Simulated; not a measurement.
# The GaAs/InP superlattice along [001]: levels across the interface, part 3 of 4

Wanted: how the levels line up in the GaAs/InP superlattice along [001]. Spin–orbit coupling is left out of the bands unless a step names it.

DFT, LDA, plane-wave PAW, default files, scalar-relativistic.

So far: The starting structure; Relaxing the atoms; Layer-resolved bands, DOS and potential.

### Step 3. Layer-resolved bands, DOS and potential (continued)

Simulated valence spectra by photon energy, shown to 13 eV, since a deeper line would dwarf them at some energies; the 100 % can be that line's tail at the edge; this run's widths, added to any smearing of the DOS itself: Gaussian 0.45 eV, Lorentzian 0.2 eV plus 0.05 an eV of depth. The intensity by binding energy, zero at the valence-band maximum; values in % of the maximum within 13 eV:

| binding energy (eV) | 21.2 eV | 100 eV | 900 eV | 1486.7 eV | 8047.8 eV |
| --- | --- | --- | --- | --- | --- |
| -1.0 | 2.09 | 2.04 | 1.62 | 1.71 | 1.50 |
| -0.5 | 3.76 | 2.65 | 2.12 | 2.30 | 2.11 |
| 0.0 | 13.6 | 5.58 | 4.63 | 5.28 | 5.12 |
| 0.5 | 37.9 | 13.6 | 10.9 | 12.7 | 12.8 |
| 1.0 | 69.9 | 25.5 | 19.4 | 22.8 | 24.0 |
| 1.5 | 93.1 | 34.6 | 26.0 | 30.7 | 33.9 |
| 2.0 | 99.4 | 36.9 | 28.1 | 33.4 | 38.8 |
| 2.5 | 96.4 | 36.5 | 28.1 | 33.8 | 42.0 |
| 3.0 | 79.2 | 30.4 | 24.3 | 29.5 | 39.0 |
| 3.5 | 64.2 | 24.8 | 20.9 | 25.6 | 35.5 |
| 4.0 | 32.3 | 15.6 | 13.5 | 16.6 | 26.3 |
| 4.5 | 18.8 | 13.6 | 11.5 | 14.2 | 26.9 |
| 5.0 | 20.7 | 16.5 | 13.8 | 17.5 | 36.5 |
| 5.5 | 28.3 | 22.6 | 18.7 | 24.1 | 55.1 |
| 6.0 | 36.8 | 25.8 | 22.9 | 30.0 | 70.2 |
| 6.5 | 33.2 | 19.1 | 20.1 | 26.4 | 56.7 |
| 7.0 | 13.4 | 11.2 | 11.1 | 13.7 | 24.5 |
| 7.5 | 4.84 | 8.89 | 7.95 | 8.86 | 11.7 |
| 8.0 | 2.91 | 9.46 | 8.26 | 8.92 | 10.1 |
| 8.5 | 2.60 | 11.5 | 10.2 | 11.1 | 12.5 |
| 9.0 | 3.85 | 16.9 | 15.5 | 17.6 | 22.2 |
| 9.5 | 7.69 | 28.9 | 27.7 | 32.8 | 47.7 |
| 10.0 | 10.2 | 39.1 | 38.0 | 46.2 | 77.9 |
| 10.5 | 10.0 | 43.7 | 42.8 | 52.5 | 99.0 |
| 11.0 | 7.13 | 43.7 | 42.2 | 50.6 | 91.5 |
| 11.5 | - | 43.8 | 41.5 | 47.0 | 69.3 |
| 12.0 | - | 49.5 | 46.4 | 49.4 | 51.7 |
| 12.5 | - | 65.7 | 62.5 | 63.5 | 42.9 |

Maxima picked by a test of local sharpness, so broad peaks and shoulders can be missing; peaks within 0.45 eV of a curve's cut are left out. Valence peaks, by row:

```
photon energy (eV)  binding energy (eV)  height (% of the maximum within 13 eV)  main shell  its share (%)
              21.2                10.22                                   10.46       In 5p          36.26
              21.2                6.219                                   37.87       As 4p          73.38
              21.2                2.219                                     100       As 4p          61.93
               100                14.82                                    1121       Ga 3d          87.98
               100                10.72                                   44.11       Ga 3d             44
               100                5.869                                   26.23        P 3p           44.9
               100                2.269                                   37.33        P 3p          70.37
               900                14.52                                   789.9       In 4d          62.87
               900                10.67                                   43.05       In 4d          30.43
               900                6.069                                   23.03       As 4p           21.6
               900                2.319                                    28.6       As 4p          41.69
              1487                14.42                                   758.6       In 4d          76.67
              1487                10.62                                   52.72       As 4s          33.62
              1487                6.119                                   30.27       Ga 4s          26.13
              1487                2.319                                   34.25       As 4p          45.65
              8048                14.37                                   296.8       In 4d          89.28
              8048                10.62                                     100       As 4s          60.27
              8048                6.019                                   70.24       In 5s          40.09
              8048                2.469                                   42.08       As 4p          37.63
```

The planar mean, electrostatic potential oscillates, so the rows of the table below give means over windows of 0.5 Å about each position, cut where the curve ends. Its maxima inside the range that stand out by 2 % of the span (Å: eV): 1.28: -0.146, 2.84: -2.16, 3.97: -0.143, 5.11: -2.15, 6.67: -0.161, 7.80: -2.15, 9.51: -0.0041, 11.78: -2.57, 13.20: -2.53, 14.76: -2.55, 16.17: -2.57, 17.74: -2.56, 19.01: -2.62, 20.71: -2.56. Its first 14 minima: 0.57: -2.49, 1.99: -2.51, 3.26: -2.49, 4.68: -2.47, 5.96: -2.49, 7.52: -2.45, 8.65: -2.51, 11.07: -5.01, 12.49: -5.19, 13.90: -5.00, 15.47: -5.18, 16.88: -5.02, 18.44: -5.16, 19.86: -5.03.

From the valence-band maximum. The planar mean, electrostatic potential by z; means over each step:

z (Å), planar mean, electrostatic potential (eV) and a bar from the least value:
```
      0.0      -2.19 ##################
      0.5      -2.31 #################
      1.0      -0.90 ##########################
      1.5      -0.79 ##########################
      2.0      -2.29 #################
      2.5      -2.18 ##################
      3.0      -2.27 #################
      3.5      -1.71 #####################
      4.0      -0.38 #############################
      4.5      -1.79 ####################
      5.0      -2.26 #################
      5.5      -2.17 ##################
      6.0      -2.27 #################
      6.5      -0.71 ###########################
      7.0      -0.93 ##########################
      7.5      -2.31 #################
      8.0      -2.16 ##################
      8.5      -2.31 #################
      9.0      -1.46 ######################
      9.5      -0.22 ##############################
     10.0      -1.47 ######################
     10.5      -3.30 ###########
     11.0      -4.83 #
     11.5      -3.63 #########
     12.0      -3.34 ###########
     12.5      -4.91 #
     13.0      -3.25 ###########
     13.5      -3.67 ########
     14.0      -4.85 #
     14.5      -3.45 ##########
     15.0      -3.52 #########
     15.5      -4.89 #
     16.0      -3.10 ############
     16.5      -3.87 #######
     17.0      -4.82 #
     17.5      -3.27 ###########
     18.0      -3.74 ########
     18.5      -4.80 #
     19.0      -3.00 #############
     19.5      -4.07 ######
     20.0      -4.75 ##
     20.5      -3.11 ############
     21.0      -3.99 ######
     21.5      -5.01 
     22.0      -3.18 ###########
     22.5      -2.30 #################
```

Shapes are the site's partial DOS without matrix elements, which overweights lines from ligand s bands. Table of intensity by emission energy less the core level's binding energy, zero at the valence-band maximum; read off at these points; 7 of 15 lines; values in % of the unpolarised maximum:

```csv
emission energy less the core level's binding energy (eV),Ga K-beta valence,"Ga K-beta valence, E along x","Ga K-beta valence, E along y","Ga K-beta valence, E along z",Ga L3-N1,As K-beta valence,"As K-beta valence, E along x"
-16.0,3.76,3.86,3.88,3.53,1.52,2.48,2.52
-15.0,5.52,5.69,5.69,5.17,2.51,3.38,3.40
-14.0,7.78,8.08,8.02,7.25,4.00,3.68,3.68
-13.0,13.0,13.6,13.4,12.1,9.51,4.05,4.10
-12.0,24.5,25.8,25.1,22.7,23.2,5.17,5.30
-11.0,37.0,38.5,38.0,34.4,28.6,6.54,6.72
-10.8,37.9,39.2,39.2,35.2,27.1,6.77,6.97
-10.7,38.0,39.1,39.5,35.3,26.1,6.89,7.09
-10.6,37.8,38.8,39.5,35.2,24.9,7.01,7.21
-10.0,32.5,32.0,35.2,30.3,16.5,7.78,8.02
-9.0,19.5,18.6,21.6,18.3,10.0,10.3,10.7
-8.0,15.3,14.9,16.3,14.7,15.4,16.8,17.7
-7.0,19.5,19.2,20.1,19.1,57.8,31.0,32.9
-6.0,27.2,27.3,28.0,26.2,86.1,43.4,44.1
-5.0,35.0,35.3,36.5,33.3,39.5,46.8,46.6
-4.0,61.7,61.9,63.7,59.4,23.0,63.1,63.6
-3.0,94.3,95.5,96.7,90.8,19.1,89.2,89.9
-2.5,99.9,101,101,97.0,16.4,97.7,97.8
-2.4,99.9,101,101,97.3,15.8,98.7,98.5
-2.0,96.1,97.5,96.0,94.7,13.0,99.8,98.6
-1.0,64.9,65.5,62.5,66.6,6.31,80.5,76.2
0.0,30.5,30.8,29.0,31.6,2.54,44.8,41.0
1.0,14.6,14.7,14.1,14.9,1.49,21.8,20.2
```

Table of broadened DOS, unweighted empty DOS by E, zero at the valence-band maximum; read off at these points:

```csv
E (eV),"broadened DOS, unweighted empty DOS (states/eV/cell)"
-0.94,0
-0.74,0
-0.54,0
-0.34,1.6e-4
-0.04,0.00389
0.16,0.0126
0.36,0.0227
0.56,0.0551
0.76,0.220
0.96,0.656
1.16,1.38
1.46,3.29
1.66,5.43
1.86,7.66
2.06,9.59
2.26,11.3
2.46,12.3
2.66,11.7
2.96,9.17
3.16,8.10
3.36,7.37
3.56,7.46
```

Recipe: projected DOS times atomic cross section and asymmetry factor (unpolarised light, 90° from the beam), occupied states only, Fermi edge at 77 K, a Lorentzian width of 0.2 eV growing by 0.05 eV per eV of binding energy, and a resolution of 0.45 eV. Curves are cut 10 eV under the photon energy, above any shell that the free atom's threshold puts out of reach, or at the lower edge of the window: 11.2 eV at 21.2 eV, 16.8 eV at 100 eV, 16.8 eV at 900 eV, 16.8 eV at 1486.7 eV and 16.8 eV at 8047.8 eV. Matrix elements of the solid and inelastic losses aren't modelled, nor non-dipole terms, which matter above 3 keV.

Share of each shell in the spectrum's area (%), by photon energy:

| shell | 21.2 eV | 100 eV | 900 eV | 1486.7 eV | 8047.8 eV |
| --- | --- | --- | --- | --- | --- |
| Ga 4s | 0.1 | 0.5 | 0.9 | 1.4 | 7.6 |
| Ga 4p | 8.4 | 0.2 | 0.6 | 0.8 | 1.2 |
| Ga 3d | 0.0 | 74.5 | 37.1 | 26.7 | 6.5 |
| As 4s | 0.1 | 1.0 | 1.8 | 2.9 | 16.4 |
| As 4p | 61.8 | 0.7 | 2.8 | 3.8 | 6.5 |
| In 5s | 0.1 | 0.3 | 0.7 | 1.1 | 8.1 |
| In 5p | 8.5 | 0.1 | 0.5 | 0.9 | 3.1 |
| In 4d | 0.0 | 16.4 | 52.5 | 59.1 | 43.8 |
| P 3s | 1.3 | 1.7 | 1.7 | 2.3 | 6.0 |
| P 3p | 19.7 | 4.4 | 1.3 | 1.1 | 0.5 |

Regions along c: GaAs middle from 2.7 to 6.8 Å, InP middle from 14.0 to 18.2 Å.

The largest force component on a free atom is 0.005 eV/Å, so the atoms are at rest for these settings too.

### Step 4. An end member: GaAs

System of this step: GaAs. It takes space group I-4m2 (No. 119, tetragonal). The conventional cell has a = 4.071 Å, b = 4.071 Å, c = 5.540 Å, α = 90.00°, β = 90.00°, γ = 90.00°. Nearest to Ga lie 4 As at 2.46 Å. Nearest to As lie 4 Ga at 2.46 Å. Farther neighbours are not listed.

The pure end member fixes one end of the scale.

input.yaml reads:

```yaml
crystal:
  lattice:
    - [4.0710612267, 0.0, 0.0]
    - [0.0, 4.0710612267, 0.0]
    - [0.0, 0.0, 5.539685]
  atoms:
    - { symbol: Ga, position: [0.0, 0.0, 0.0] }
    - { symbol: As, position: [0.5, 0.0, 0.25] }
    - { symbol: Ga, position: [0.5, 0.5, 0.5] }
    - { symbol: As, position: [0.0, 0.5, 0.75] }
kpoints:
  mp_grid: { grid: [8, 8, 6] }
scf:
  occupations: { method: fermi_dirac, width: 0.02 }
  n_extra_bands: 8
hamiltonian:
  xc: lda
  pseudopotentials: { kind: paw }
output:
  forces: true
  stress: true
  write_potential: true
  volumetric_format: []
  dos:
    projected: true
    de: 0.05
    e_range: [-30, 12]
    nscf_kmesh: { grid: [12, 12, 8] }
```

The run is started by

```bash
$ dft run input.yaml --threads 4 --pin off --max-ram 10240MiB --backend cpu --events-out ev --progress --plain --runs-dir out
```

Numbers of over 12 decimals in the logs are rounded to 6 here.

Log:

```text
[...]
Crystal: 4 atoms, lattice volume = 91.812 Å³
Basis set: ecut = 420 eV, 1819 PW (Γ)
Bands: 36, of which v1, the nominal top of the filled ones, is band 28 counted from 1 (27 counted from 0)
Symmetry: 16 space group operations
[...]
k-points: 60 of 384 (time reversal used)
[...]
SCF iter   1: F=—  HF=-16962.546135 eV  |F-HF|=—  |Δ(HF+E_count)|=         —  Δρ=5.24e-3  dr2=1.72e-2  ethr=1.77e-3  ⟨swp⟩=6.2  Hψ=7882  notcnv=0  defer=1
[...]
SCF iter   8: F=-16962.539392 eV  HF=-16962.539392 eV  |F-HF|=3.94e-9  |Δ(HF+E_count)|=   5.11e-7  Δρ=3.79e-6  dr2=1.31e-8  ethr=1.79e-10  ⟨swp⟩=12.4  Hψ=18057  notcnv=0
SCF 1 converged in 8 iterations: F = -16962.539392 eV  dr2 = 1.31e-8
[...]
SCF converged after 8 iterations
Free energy (F): -16962.539392 eV
[...]
Internal energy: -16962.539255 eV  (E = F + TS)
E sigma→0 (E₀):  -16962.539323 eV
Entropy (-TS):   -0.000138 eV (-0.034 meV/atom)
Fermi energy:    7.801091 eV
[...]
--- Stress (GPa, compression-positive) ---
       -3.613557       0.000000      -0.000000
        0.000000      -3.613557      -0.000000
       -0.000000       0.000000      -1.429515
  P = ⅓ Tr σ = -2.8855 GPa (-28.855 kbar)
--- Band table (eV; the first three rows and the last of 60) ---
  k-point 0: bands = [... 24 lower, 4.8645, 7.5866, 7.5866, 7.7906, 7.8116, 8.8894, 8.9857, 11.2769, ... 4 higher]
  k-point 1: bands = [... 24 lower, 4.9823, 6.3454, 7.2532, 7.2532, 8.7727, 9.2234, 9.4165, 10.8867, ... 4 higher]
  k-point 2: bands = [... 24 lower, 5.3280, 5.3280, 6.5658, 6.5658, 8.9205, 9.8998, 10.1452, 10.6444, ... 4 higher]
  k-point 59: bands = [... 24 lower, 4.1783, 4.1783, 4.3597, 4.3597, 12.3849, 12.3849, 12.5190, 12.5190, ... 4 higher]
```

The job ended after 7.6 s (4 threads of Intel Xeon Platinum 8488C (Sapphire Rapids), shared host; peak memory 0.6 GiB).

Numbers from this step:

- free energy: -16962.5394 eV
- energy at zero smearing: -16962.5393 eV
- Fermi energy: 7.801 eV
- symmetry operations: 16
- pressure: -2.886 GPa
- zero of energy: Fermi level
- share of occupied states in no projected shell: 0.002 of the occupied states in the window
- DOS at the Fermi level: 0.0012 states/eV/cell

From the Fermi level. The planar mean, electrostatic potential by z:

```csv
z (Å),"planar mean, electrostatic potential (eV)"
0.00,-2.25
0.14,-2.24
0.28,-2.22
0.42,-2.28
0.55,-2.44
0.69,-2.45
0.83,-2.09
0.97,-1.48
1.11,-0.866
1.25,-0.397
1.52,-0.397
1.66,-0.866
1.80,-1.48
1.94,-2.09
2.08,-2.45
2.22,-2.44
2.35,-2.28
2.49,-2.22
2.63,-2.24
2.77,-2.25
2.91,-2.24
3.05,-2.22
3.19,-2.28
3.32,-2.44
3.46,-2.45
3.60,-2.09
3.74,-1.48
3.88,-0.866
4.15,-0.216
4.29,-0.397
4.43,-0.866
4.57,-1.48
4.71,-2.09
4.85,-2.45
4.99,-2.44
5.12,-2.28
5.26,-2.22
5.40,-2.24
```

Recipe: projected DOS times atomic cross section and asymmetry factor (unpolarised light, 60° from the beam), occupied states only, Fermi edge at 300 K, a Lorentzian width of 0.2 eV growing by 0.08 eV per eV of binding energy, and a resolution of 0.35 eV. Curves are cut 10 eV under the photon energy, above any shell that the free atom's threshold puts out of reach, or at the lower edge of the window: 11.2 eV at 21.2 eV, 16.6 eV at 100 eV, 16.6 eV at 150 eV, 16.6 eV at 1486.7 eV and 16.6 eV at 9251.7 eV. Matrix elements of the solid and inelastic losses aren't modelled, nor non-dipole terms, which matter above 3 keV.

How the area divides among the shells (%):

```csv
shell,21.2 eV,100 eV,150 eV,1486.7 eV,9251.7 eV
Ga 4s,0.2,0.6,0.5,3.7,20.2
Ga 4p,11.8,0.2,0.2,2.1,3.2
Ga 3d,0.0,97.2,97.3,76.7,16.1
As 4s,0.1,1.1,0.9,7.5,43.3
As 4p,87.9,0.9,1.0,10.0,17.1
```

Cross sections used, in Mb an electron:

```csv
shell,21.2 eV,100 eV,150 eV,1486.7 eV,9251.7 eV
Ga 4s,0.0091,0.038,0.022,5.8e-4,1.2e-5
Ga 4p,0.35,0.0097,0.0076,2.1e-4,1.3e-6
Ga 3d,-,0.81,0.57,0.0015,1.2e-6
As 4s,0.0061,0.057,0.034,9.1e-4,2.0e-5
As 4p,1.3,0.021,0.017,5.2e-4,3.5e-6
```

The DOS rests on a finite mesh, so a small value at the Fermi level is uncertain. At the Fermi level the DOS is 0.00 states/eV a cell, a small value.

[end of part 3 of 4]

[Logs are printed without paths, hosts, clocks, repeated set-up lines and the standing remarks that a program may print on its own settings, such as how far it seeks lower states.]

[Hosts, paths, dates, database ids (printed as entryN), source tags and the programs' standing remarks are cut or masked in the printed files.]

[Maps of the electrostatic potential energy from the program leave out the sawtooth potential of an applied field or a dipole correction, so their vacuum need not be flat; work functions include it.]
